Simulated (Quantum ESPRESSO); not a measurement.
# HfS2 (P-3m1): functionals and potentials for phonons, part 2 of 5

Aim: how far do the phonons of HfS2 (P-3m1) hang on the functional and the potentials?

Quantum ESPRESSO 7.5; DFT LDA, scalar-relativistic, plane waves, PseudoDojo norm-conserving pseudopotentials.

So far. Step 2 (A probe with smearing): A gap of 1.1 eV opens on this mesh, so the crystal is taken as an insulator; the start stands at -4.5 GPa. Step 4 (Self-consistent run for the response): The cell stands at -0.0077 GPa, close enough for phonons.

**5. Zone-centre response**

At q = 0 one unit cell holds all displacements; symmetry groups them into irreducible representations that are solved one by one. The response to a field gives ε∞ and the Born charges, which polar modes need.

Contents of ph.in:

```
phonons
 &inputph
    prefix='x',
    outdir='./tmp',
    fildyn='g.dyn',
    tr2_ph=1.0d-18,
    epsil=.true.,
 /
0.000000000000 0.000000000000 0.000000000000
```

Launch:

```bash
> OMP_NUM_THREADS=1 mpirun -n 4 ph.x -nk 4 -in ph.in > ph.out
```

The program printed:

```text
[banners, grids, parts of the stress and lines that vanish by symmetry left out]
[banner, memory and clock lines left out]
Program PHONON v.7.5

     ./tmp/x.save/

     IMPORTANT: XC functional enforced from input :
     Exchange-correlation= PW
                           (   1   4   0   0   0   0   0)
     Any further DFT definition will be discarded
     Please, verify this is what you really want

     G-vector sticks info

     Reading collected, re-writing distributed wavefunctions in ./tmp/

     Number and degeneracy of irreps per q-point
       N         xq(1)         xq(2)         xq(3)   N irreps
       1   0.000000000   0.000000000   0.000000000       6
        1   2   1   1   2   2

     Calculation of q =    0.0000000   0.0000000   0.0000000

     phonons

     bravais-lattice index     =            4
     lattice parameter (alat)  =       6.7076  a.u.
     unit-cell volume          =     417.8780 (a.u.)^3
     number of atoms/cell      =            3
     number of atomic types    =            2
     kinetic-energy cut-off    =      58.0000  Ry
     charge density cut-off    =     232.0000  Ry
     convergence threshold     =      1.0E-18
     beta                      =       0.7000
     number of iterations used =            4
     Exchange-correlation= PW
                           (   1   4   0   0   0   0   0)

     celldm(1)=    6.70758  celldm(2)=    0.00000  celldm(3)=    1.59890
     celldm(4)=    0.00000  celldm(5)=    0.00000  celldm(6)=    0.00000

     crystal axes: (cart. coord. in units of alat)
               a(1) = (  1.0000  0.0000  0.0000 )
               a(2) = ( -0.5000  0.8660  0.0000 )
               a(3) = (  0.0000  0.0000  1.5989 )

     reciprocal axes: (cart. coord. in units 2 pi/alat)
               b(1) = (  1.0000  0.5774 -0.0000 )
               b(2) = (  0.0000  1.1547  0.0000 )
               b(3) = (  0.0000 -0.0000  0.6254 )

     Atoms inside the unit cell:

     Cartesian axes

     site n.  atom      mass           positions (alat units)
        1  Hf    178.4900   tau(    1) = (    0.00000    0.00000    0.00000  )
        2  S      32.0600   tau(    2) = (    0.50000    0.28868    1.19277  )
        3  S      32.0600   tau(    3) = (   -0.00000    0.57735    0.40613  )

     Computing dynamical matrix for
                    q = (   0.0000000   0.0000000   0.0000000 )

     13 Sym.Ops. (with q -> -q+G )

     G cutoff =  264.3990  (  24915 G-vectors)     FFT grid: ( 36, 36, 54)
     number of k points=    43
                       cart. coord. in units 2pi/alat
        k(    1) = (   0.0000000   0.0000000   0.0000000), wk =   0.0061728
        k(    2) = (   0.0000000   0.0000000   0.1563574), wk =   0.0123457
        k(    3) = (   0.0000000   0.0000000  -0.3127149), wk =   0.0061728
        [... further k-points left out ...]

     PseudoPot. # 1 for Hf read from file:
     ./pseudo/Hf.upf
     Pseudo is Norm-conserving + core correction, Zval = 12.0
     Using radial grid of 1618 points,  8 beta functions with:
                l(1) =   0
                l(2) =   0
                l(3) =   1
                l(4) =   1
                l(5) =   2
                l(6) =   2
                l(7) =   3
                l(8) =   3

     PseudoPot. # 2 for S  read from file:
     ./pseudo/S.upf
     Pseudo is Norm-conserving + core correction, Zval =  6.0
     Using radial grid of 1132 points,  6 beta functions with:
                l(1) =   0
                l(2) =   0
                l(3) =   1
                l(4) =   1
                l(5) =   2
                l(6) =   2

     Mode symmetry, D_3d (-3m)  point group:

     Electric field:
     Dielectric constant
     Born effective charges as d Force / d E

     Atomic displacements:
     There are    6 irreducible representations

     Representation     1      1 modes -  To be done

     Representation     2      2 modes -  To be done

     Representation     3      1 modes -  To be done

     Representation     4      1 modes -  To be done

     Representation     5      2 modes -  To be done

     Representation     6      2 modes -  To be done

     Alpha used in Ewald sum =   2.2000

     Electric Fields Calculation

      iter #   1   av.it.:  10.0
      thresh= 1.000E-02 alpha_mix =  0.700 |ddv_scf|^2 =  6.509E-06

      iter #   2   av.it.:  15.7
      thresh= 2.551E-04 alpha_mix =  0.700 |ddv_scf|^2 =  1.371E-05

      iter #   3   av.it.:  12.9
      thresh= 3.703E-04 alpha_mix =  0.700 |ddv_scf|^2 =  1.885E-08

      iter #   4   av.it.:  16.7
      thresh= 1.373E-05 alpha_mix =  0.700 |ddv_scf|^2 =  3.765E-10

      iter #   5   av.it.:  16.5
      thresh= 1.940E-06 alpha_mix =  0.700 |ddv_scf|^2 =  1.209E-11

      iter #   6   av.it.:  16.7
      thresh= 3.478E-07 alpha_mix =  0.700 |ddv_scf|^2 =  5.185E-13

      iter #   7   av.it.:  15.5
      thresh= 7.201E-08 alpha_mix =  0.700 |ddv_scf|^2 =  2.803E-14

      iter #   8   av.it.:  15.9
      thresh= 1.674E-08 alpha_mix =  0.700 |ddv_scf|^2 =  2.475E-16

      iter #   9   av.it.:  17.1
      thresh= 1.573E-09 alpha_mix =  0.700 |ddv_scf|^2 =  1.478E-17

      iter #  10   av.it.:  17.0
      thresh= 3.845E-10 alpha_mix =  0.700 |ddv_scf|^2 =  8.740E-19

     End of electric fields calculation

          Dielectric constant in cartesian axis

          (      12.752917199       0.000000000       0.000000000 )
          (       0.000000000      12.752917199       0.000000000 )
          (       0.000000000      -0.000000000       6.742797200 )

          Effective charges (d Force / dE) in cartesian axis without acoustic sum rule applied (asr)

           atom    1  Hf    Mean Z*:        5.41177
      Ex  (        7.04200       -0.00000        0.00000 )
      Ey  (       -0.00000        7.04200       -0.00000 )
      Ez  (        0.00000        0.00000        2.15132 )
           atom    2  S     Mean Z*:       -2.74071
      Ex  (       -3.57069       -0.00000        0.00000 )
      Ey  (        0.00000       -3.57069       -0.00000 )
      Ez  (        0.00000        0.00000       -1.08074 )
           atom    3  S     Mean Z*:       -2.74071
      Ex  (       -3.57069       -0.00000        0.00000 )
      Ey  (        0.00000       -3.57069       -0.00000 )
      Ez  (        0.00000        0.00000       -1.08074 )

          Effective charges Sum: Mean:       -0.06964
             -0.09938       -0.00000        0.00000
             -0.00000       -0.09938        0.00000
              0.00000       -0.00000       -0.01017

          Effective charges (d Force / dE) in cartesian axis with asr applied:
           atom    1  Hf    Mean Z*:        5.43499
      E*x (        7.07512       -0.00000        0.00000 )
      E*y (       -0.00000        7.07512        0.00000 )
      E*z (        0.00000       -0.00000        2.15471 )
           atom    2  S     Mean Z*:       -2.71749
      E*x (       -3.53756        0.00000        0.00000 )
      E*y (        0.00000       -3.53756       -0.00000 )
      E*z (        0.00000       -0.00000       -1.07735 )
           atom    3  S     Mean Z*:       -2.71749
      E*x (       -3.53756        0.00000        0.00000 )
      E*y (        0.00000       -3.53756       -0.00000 )
      E*z (        0.00000        0.00000       -1.07735 )

     Representation #   1 mode #   1

     Self-consistent Calculation

      iter #   1   av.it.:   9.3
      thresh= 1.000E-02 alpha_mix =  0.700 |ddv_scf|^2 =  4.327E-05

      iter #   2   av.it.:  14.8
      thresh= 6.578E-04 alpha_mix =  0.700 |ddv_scf|^2 =  1.550E-04

      iter #   3   av.it.:  13.6
      thresh= 1.245E-03 alpha_mix =  0.700 |ddv_scf|^2 =  3.136E-07

      iter #   4   av.it.:  14.6
      thresh= 5.600E-05 alpha_mix =  0.700 |ddv_scf|^2 =  9.556E-10

[...]
End of self-consistent calculation

     Convergence has been achieved

     Representation #   2 modes #   2   3

     Self-consistent Calculation

[...]
End of self-consistent calculation

     Convergence has been achieved

     Representation #   3 mode #   4

     Self-consistent Calculation

[...]
End of self-consistent calculation

     Convergence has been achieved

     Representation #   4 mode #   5

     Self-consistent Calculation

[...]
End of self-consistent calculation

     Convergence has been achieved

     Representation #   5 modes #   6   7

     Self-consistent Calculation

[...]
End of self-consistent calculation

     Convergence has been achieved

     Representation #   6 modes #   8   9

     Self-consistent Calculation

[...]
iter #   2   av.it.:  16.3
      thresh= 1.187E-04 alpha_mix =  0.700 |ddv_scf|^2 =  1.428E-07

      iter #   3   av.it.:  16.5
      thresh= 3.779E-05 alpha_mix =  0.700 |ddv_scf|^2 =  1.015E-09

      iter #   4   av.it.:  16.5
      thresh= 3.186E-06 alpha_mix =  0.700 |ddv_scf|^2 =  2.894E-11

      iter #   5   av.it.:  16.5
      thresh= 5.379E-07 alpha_mix =  0.700 |ddv_scf|^2 =  1.516E-13

      iter #   6   av.it.:  16.5
      thresh= 3.893E-08 alpha_mix =  0.700 |ddv_scf|^2 =  8.791E-16

      iter #   7   av.it.:  16.2
      thresh= 2.965E-09 alpha_mix =  0.700 |ddv_scf|^2 =  2.648E-17

      iter #   8   av.it.:  16.4
      thresh= 5.146E-10 alpha_mix =  0.700 |ddv_scf|^2 =  4.197E-19

     End of self-consistent calculation

     Convergence has been achieved

     Number of q in the star =    1
     List of q in the star:
          1   0.000000000   0.000000000   0.000000000

          Dielectric constant in cartesian axis

          (      12.752917199       0.000000000       0.000000000 )
          (       0.000000000      12.752917199       0.000000000 )
          (       0.000000000      -0.000000000       6.742797200 )

          Effective charges (d Force / dE) in cartesian axis without acoustic sum rule applied (asr)

           atom    1  Hf    Mean Z*:        5.41177
      Ex  (        7.04200       -0.00000        0.00000 )
      Ey  (       -0.00000        7.04200       -0.00000 )
      Ez  (        0.00000        0.00000        2.15132 )
           atom    2  S     Mean Z*:       -2.74071
      Ex  (       -3.57069       -0.00000        0.00000 )
      Ey  (        0.00000       -3.57069       -0.00000 )
      Ez  (        0.00000        0.00000       -1.08074 )
           atom    3  S     Mean Z*:       -2.74071
      Ex  (       -3.57069       -0.00000        0.00000 )
      Ey  (        0.00000       -3.57069       -0.00000 )
      Ez  (        0.00000        0.00000       -1.08074 )

          Effective charges Sum: Mean:       -0.06964
             -0.09938       -0.00000        0.00000
             -0.00000       -0.09938        0.00000
              0.00000       -0.00000       -0.01017

          Effective charges (d Force / dE) in cartesian axis with asr applied:
           atom    1  Hf    Mean Z*:        5.43499
      E*x (        7.07512       -0.00000        0.00000 )
      E*y (       -0.00000        7.07512        0.00000 )
      E*z (        0.00000       -0.00000        2.15471 )
           atom    2  S     Mean Z*:       -2.71749
      E*x (       -3.53756        0.00000        0.00000 )
      E*y (        0.00000       -3.53756       -0.00000 )
      E*z (        0.00000       -0.00000       -1.07735 )
           atom    3  S     Mean Z*:       -2.71749
      E*x (       -3.53756        0.00000        0.00000 )
      E*y (        0.00000       -3.53756       -0.00000 )
      E*z (        0.00000        0.00000       -1.07735 )

     Diagonalizing the dynamical matrix

     q = (    0.000000000   0.000000000   0.000000000 )

 **************************************************************************
     freq (    1) =       0.014086 [THz] =       0.469852 [cm-1]
     freq (    2) =       0.019653 [THz] =       0.655562 [cm-1]
     freq (    3) =       0.019653 [THz] =       0.655562 [cm-1]
     freq (    4) =       4.637089 [THz] =     154.676652 [cm-1]
     freq (    5) =       4.637089 [THz] =     154.676652 [cm-1]
     freq (    6) =       7.945655 [THz] =     265.038531 [cm-1]
     freq (    7) =       7.945655 [THz] =     265.038531 [cm-1]
     freq (    8) =       9.252201 [THz] =     308.620201 [cm-1]
     freq (    9) =      10.036732 [THz] =     334.789328 [cm-1]
 **************************************************************************

     Mode symmetry, D_3d (-3m)  point group:

     freq (   1-   1) =          0.5  [cm-1]   --> A_2u L_2'       I
     freq (   2-   3) =          0.7  [cm-1]   --> E_u  L_3'       I
     freq (   4-   5) =        154.7  [cm-1]   --> E_u  L_3'       I
     freq (   6-   7) =        265.0  [cm-1]   --> E_g  L_3        R
     freq (   8-   8) =        308.6  [cm-1]   --> A_2u L_2'       I
     freq (   9-   9) =        334.8  [cm-1]   --> A_1g L_1        R
```

The job ended after 5.3 min (4 MPI ranks of Intel Xeon at 2.70GHz, shared host; 21 min of CPU time).

This step gave:

```
miss of the charge sum rule                                       : 0.09938 e
largest acoustic frequency at the zone centre before the sum rule : 0.66 cm⁻¹
highest optical zone-centre mode (no LO-TO term)                  : 334.8 cm⁻¹
lowest optical zone-centre mode                                   : 154.7 cm⁻¹
mean high-frequency dielectric constant                           : 10.75
largest Born charge in size (third of the trace)                  : 5.412 e
```

Born charge (rows field, columns displacement), before the sum rule (e), principal values of the symmetric part by kind of site:

```tsv
atom	atoms with these values	low	middle	high	mean
Hf1	1	2.15	7.04	7.04	5.41
S2	2	-3.57	-3.57	-1.08	-2.74
```

In full for S2:

```
-3.57  0.00  0.00
 0.00 -3.57  0.00
 0.00  0.00 -1.08
```

High-frequency dielectric tensor:

```
12.75  0.00  0.00
 0.00 12.75  0.00
 0.00  0.00  6.74
```

The acoustic modes at Γ come out as far as 0.7 cm⁻¹ from zero, where they should vanish, a small numerical error; the Born charges miss their sum rule by 0.099 e, too much: mesh or cutoff is short for the field response.

**6. Modes with the sum rule**

A rigid shift of the crystal must cost nothing, but grids and finite bases break this; the acoustic sum rule is imposed before the matrix is diagonalised again. With Born charges the intensities follow, and the static dielectric tensor.

Contents of dynmat.in:

```
 &input
    fildyn='g.dyn',
    asr='crystal',
    fileig='dynmat.eig',
    lperm=.true.,
 /
```

Launch:

```bash
> dynmat.x -in dynmat.in > dynmat.out
```

The program printed:

```text
[banner, memory and clock lines left out]
Program DYNMAT v.7.5

     Reading Dynamical Matrix from file g.dyn
     ...Force constants read
     ...epsilon and Z* read
     Acoustic Sum Rule: || Z*(ASR) - Z*(orig)|| =    8.135532E-02
     Acoustic Sum Rule: ||dyn(ASR) - dyn(orig)||=    7.783719E-06
     A direction for q was not specified:TO-LO splitting will be absent

     Polarizability (A^3 units)
     multiply by 0.235303 for Clausius-Mossotti correction
        57.914681    0.000000    0.000000
         0.000000   57.914681   -0.000000
         0.000000    0.000000   28.298699

     IR activities are in (D/A)^2/amu units

# mode   [cm-1]    [THz]      IR
    1      0.00    0.0000    0.0000
    2      0.00    0.0000    0.0000
    3      0.00    0.0000    0.0000
    4    154.68    4.6372   24.4815
    5    154.68    4.6372   24.4815
    6    265.04    7.9457    0.0000
    7    265.04    7.9457    0.0000
    8    308.62    9.2522    2.2706
    9    334.79   10.0367    0.0000

Electronic dielectric permittivity tensor (relative, adimensional)
        12.752917    0.000000    0.000000
         0.000000   12.752917   -0.000000
         0.000000    0.000000    6.742797

 ... with zone-center polar mode contributions
        47.996255    0.000000    0.000000
         0.000000   47.996255   -0.000000
         0.000000   -0.000000    7.563900

[end of the log left out, with the tail of the file of modes that dynmat.x writes under the same name]
```

Wall time 0.68 s (1 thread).

This step gave:

- mean static dielectric constant: 34.52

Unit eigenvectors of the mass-weighted matrix after the sum rule; no LO-TO term. Modes at Γ, with each element's share of the kinetic energy:

```tsv
mode	frequency (cm⁻¹)	symmetry	Hf %	S %
1	0.0	acoustic	74	26
2	0.0	acoustic	74	26
3	0.0	acoustic	74	26
4	154.7	Eu	26	74
5	154.7	Eu	26	74
6	265.0	Eg	0	100
7	265.0	Eg	0	100
8	308.6	A2u	26	74
9	334.8	A1g	0	100
```

Displacements in mode 4 (154.7 cm⁻¹), the largest set to 1:
```
Hf1 -0.36 -0.09  0.00
S2   1.00  0.24  0.00
S3   1.00  0.24  0.00
```

Displacements in mode 9 (334.8 cm⁻¹), the largest set to 1:
```
Hf1  0.00  0.00  0.00
S2   0.00  0.00  1.00
S3   0.00  0.00 -1.00
```

Degenerate modes summed, no LO-TO term. Infrared lines, with heights relative to the strongest:

```tsv
position (cm⁻¹)	lines merged	label	IR intensity, relative
155	2	Eu	100
265	2	Eg	0.0
309	1	A2u	4.6
335	1	A1g	0.0
```

Static dielectric tensor (ions relaxed, fixed cell):

```
48.00  0.00  0.00
 0.00 48.00  0.00
 0.00  0.00  7.56
```

The rule moves no optical mode by more than 0.1 cm⁻¹.

**7. Modes along a direction of q (1 0 0)**

A longitudinal polar mode sets up a macroscopic field that stiffens it; the term hangs on the direction from which q goes to zero.

Contents of dynmat.in:

```
 &input
    fildyn='g.dyn',
    asr='crystal',
    fileig='dynmat.eig',
    q(1)=1.0,
    q(2)=0.0,
    q(3)=0.0,
 /
```

Launch:

```bash
> dynmat.x -in dynmat.in > dynmat.out
```

The program printed:

```text
[banner, memory and clock lines left out]
Program DYNMAT v.7.5

     Reading Dynamical Matrix from file g.dyn
     ...Force constants read
     ...epsilon and Z* read
     Acoustic Sum Rule: || Z*(ASR) - Z*(orig)|| =    8.135532E-02
     Acoustic Sum Rule: ||dyn(ASR) - dyn(orig)||=    7.783719E-06

     Polarizability (A^3 units)
     multiply by 0.235303 for Clausius-Mossotti correction
        57.914681    0.000000    0.000000
         0.000000   57.914681   -0.000000
         0.000000    0.000000   28.298699

     IR activities are in (D/A)^2/amu units

# mode   [cm-1]    [THz]      IR
    1     -0.00   -0.0000    0.0000
    2      0.00    0.0000    0.0000
    3      0.00    0.0000    0.0000
    4    154.68    4.6372   24.4815
    5    265.04    7.9457    0.0000
    6    265.04    7.9457    0.0000
    7    300.07    8.9960   24.4815
    8    308.62    9.2522    2.2706
    9    334.79   10.0367    0.0000

[end of the log left out, with the tail of the file of modes that dynmat.x writes under the same name]
```

It took 0.7 s on 1 thread.

Numbers from this step:

* highest mode moved by the LO-TO term: 300.1 cm⁻¹

Zone-centre frequencies as printed; negative means imaginary. Modes:

```tsv
mode	frequency (cm⁻¹)
1	0
2	0
3	0
4	154.7
5	265
6	265
7	300.1
8	308.6
9	334.8
```

The field moves one mode, from 155 to 300 cm⁻¹; the others stay.

**8. The LO-TO splitting (0 0 1)**

Contents of dynmat.in:

```
 &input
    fildyn='g.dyn',
    asr='crystal',
    fileig='dynmat.eig',
    q(1)=0.0,
    q(2)=0.0,
    q(3)=1.0,
 /
```

Launch:

```bash
> dynmat.x -in dynmat.in > dynmat.out
```

The program printed:

```text
[banners, grids, parts of the stress and lines that vanish by symmetry left out]
[banner, memory and clock lines left out]
Program DYNMAT v.7.5

     Reading Dynamical Matrix from file g.dyn
     ...Force constants read
     ...epsilon and Z* read
     Acoustic Sum Rule: || Z*(ASR) - Z*(orig)|| =    8.135532E-02
     Acoustic Sum Rule: ||dyn(ASR) - dyn(orig)||=    7.783719E-06

     Polarizability (A^3 units)
     multiply by 0.235303 for Clausius-Mossotti correction
        57.914681    0.000000    0.000000
         0.000000   57.914681   -0.000000
         0.000000    0.000000   28.298699

     IR activities are in (D/A)^2/amu units

# mode   [cm-1]    [THz]      IR
    1     -0.00   -0.0000    0.0000
    2      0.00    0.0000    0.0000
[...]
8    326.87    9.7994    2.2706
    9    334.79   10.0367    0.0000

[end of the log left out, with the tail of the file of modes that dynmat.x writes under the same name]
```

The job ended after 0.72 s (1 thread).

This step gave:

```yaml
highest_mode_moved_by_the_lo_to_term: 326.9 cm⁻¹
```

Zone-centre frequencies as printed; negative means imaginary. Modes:

```tsv
mode	frequency (cm⁻¹)
1	0
2	0
3	0
4	154.7
5	154.7
6	265
7	265
8	326.9
9	334.8
```

The field moves one mode, from 309 to 327 cm⁻¹; the others stay.

(Continued in part 3 of 5.)

[Host names and launcher messages were left out of these logs when they were recorded.]

[Logs are printed without paths, hosts, clocks, repeated set-up lines and the standing remarks that a program may print on its own settings, such as how far it seeks lower states.]

[Hosts, paths, dates, database ids (printed as entryN), source tags and the programs' standing remarks are cut or masked in the printed files.]
